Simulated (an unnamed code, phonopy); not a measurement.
# CdTe: pressure against volume, fitted and tested on a withheld row

The database entry behind the starting cell differs from later determinations by our own check (an axis about 1.1 % short against later determinations), so it need not match the best structure at ambient conditions.

System: CdTe, 1 Cd and 1 Te in the cell, space group F-43m. From the study “CdTe (F-43m): a volume series of phonon spectra”.

Method: DFT LDA, scalar-relativistic, plane waves, PAW (unnamed code). Settings shared by all rows: cutoff 420 eV. The log warns that the k-mesh is coarse for the response calculation and asks for a check on a denser one.

Computed values, one withheld:

| volume (Å³/atom) | pressure (GPa) |
| --- | --- |
| 31.915 | ? |
| 32.408 | 0.724 |
| 32.901 | 0.000 |
| 33.395 | -0.664 |
| 33.889 | -1.272 |
| 34.547 | -2.005 |

**Question.** What pressure should the row at volume = 31.915 Å³/atom hold? Fit a suitable law to the other rows.

**Law.** The bulk modulus is B = −dP/d ln V, and it changes with volume, so the pressure is fitted as a parabola in u = ln(V/33.395). In symbols, P = c0 + c1 u + c2 u², with pressure in GPa.

**Fit.** Least squares on 5 rows gives c0 = -0.66371, c1 = -43.0825 and c2 = 104.79.

| volume (Å³/atom) | u | computed | fit | computed − fit |
| --- | --- | --- | --- | --- |
| 32.408 | -0.030001 | 0.724 | 0.7231 | 0.0009 |
| 32.901 | -0.014903 | 0.000 | 0.0016 | -0.0016 |
| 33.395 | 0 | -0.664 | -0.6637 | -0.0003 |
| 33.889 | 0.014684 | -1.272 | -1.2738 | 0.0018 |
| 34.547 | 0.033915 | -2.005 | -2.0043 | -0.0007 |

At V = 33.395, where u = 0, the slope gives B = −dP/d ln V = 43.1 GPa. The fit crosses zero pressure at u = -0.0149, V = 32.9 Å³/atom.

**Prediction.** At volume = 31.915 Å³/atom, u = -0.04533, so the law predicts 1.5045 GPa. The computed value is 1.514 GPa, 0.0095 above the prediction (0.6 % of it). The row lies beyond the fitted rows, so this is an extrapolation. The miss is 8 times the rms residual of the fit, 0.0012.

Wall times in the study that this comes from, which may hold more runs than are used here (unnamed code, LDA, CdTe, 2 atoms, cutoff 420 eV), all on 4 threads of Arm Neoverse V2, shared host:

| run | k-mesh | q-mesh | runs | wall time |
| --- | --- | --- | --- | --- |
| SCF | 6×6×6 | – | 1 | 1.2 s |
| cell relaxation | 8×8×8 | – | 2 | 2.5 to 4.3 s each |
| DFPT phonons | 8×8×8 | 4×4×4 | 6 | 2.8 to 3.2 min each |
| SCF | 8×8×8 | – | 5 | 1 to 1.6 s each |

[Hosts, paths, dates, database ids (printed as entryN), source tags and the programs' standing remarks are cut or masked in the printed files.]

[A step with changed settings may run another functional than the one named; its input shows which.]
